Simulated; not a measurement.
# Mg (P6_3/mmc, 2 atoms in the cell): energy less the reference against volume, fitted and tested on a withheld row

System: Mg (P6_3/mmc, 2 atoms in the cell), 2 Mg in the cell. From the study “Mg (P6_3/mmc, 2 atoms in the cell): zone-centre modes under pressure”.

Method: DFT PBEsol, scalar-relativistic, plane waves, PAW; PAW set soft_1. Settings shared by all rows: cutoff 420 eV, 15×15×8 k-mesh. The PAW files were made for PBE; the program adapts parts of them to the functional of the run, but their partial waves stay those of PBE, an approximation that was not tested in this session. Only the zone centre was solved, so an instability at another wavevector cannot show here.

Each row is one cell with its response, relaxed at fixed volume as far as symmetry leaves anything free; energies are extrapolated to zero smearing, and E0 is that at rest; shape and atoms are relaxed in each cell where symmetry leaves them free; all runs use 15×15×8 k points and Methfessel-Paxton smearing of 0.2 eV.

Results; the value marked ? is withheld:

```
volume (Å³/atom)  energy less the reference (meV/atom)
           20.24                                 31.09
           20.69                                 19.18
           21.14                                 10.41
          21.589                                  4.46
          22.039                                  1.07
          22.264                                  0.26
          22.489                                  0.00
          22.939                                  1.02
          23.389                                  3.94
          23.838                                     ?
```

**Question.** What energy less the reference should the row at volume = 23.838 Å³/atom hold? Fit a suitable law to the other rows.

**Law.** Energy against volume follows the Birch–Murnaghan form, which is a polynomial in the Eulerian strain: third order, a cubic in t = (V/22.264)^(−2/3) − 1. In symbols, E = c0 + c1 t + c2 t² + c3 t³, with energy less the reference in meV/atom.

**Fit.** Least squares on 9 rows gives c0 = 0.25939, c1 = 79.1895, c2 = 5967.21 and c3 = -158.359.

```
volume (Å³/atom)           t  computed     fit  computed − fit
           20.24    0.065602     31.09  31.090           0.000
           20.69    0.050095     19.18  19.181          -0.001
           21.14    0.035139     10.41  10.403           0.007
          21.589    0.020737      4.46   4.466          -0.006
          22.039   0.0067946      1.07   1.073          -0.003
          22.264           0      0.26   0.259           0.001
          22.489  -0.0066811      0.00  -0.003           0.003
          22.939   -0.019715      1.02   1.019           0.001
          23.389   -0.032329      3.94   3.941          -0.001
```

The slope vanishes at t = -0.006634, so the minimum lies at V = 22.264 × (1 + t)^(−3/2) = 22.49 Å³/atom. There B = V d²E/dV² = (4/9)(1 + t)² (d²E/dt²) / V = 37.3 GPa.

**Prediction.** At volume = 23.838 Å³/atom, t = -0.044519, so the law predicts 8.574 meV/atom. The computed value is 8.57 meV/atom, within one unit of its last digit of the prediction. The row lies beyond the fitted rows, so this is an extrapolation. The miss is of the size of the rounding of the printed values.

Measured cost of this study's runs, whether or not they are used above (PBEsol, Mg, 2 atoms, k-mesh 15×15×8, cutoff 420 eV), all on 4 threads of Arm Neoverse V1, shared host:

| run | runs | wall time |
| --- | --- | --- |
| cell relaxation | 11 | 3.1 to 4.7 s each |
| DFPT phonons | 10 | 10 to 11 s each |

[Logs are printed without paths, hosts, clocks, repeated set-up lines and the standing remarks that a program may print on its own settings, such as how far it seeks lower states.]

[Hosts, paths, dates, database ids (printed as entryN), source tags and the programs' standing remarks are cut or masked in the printed files.]
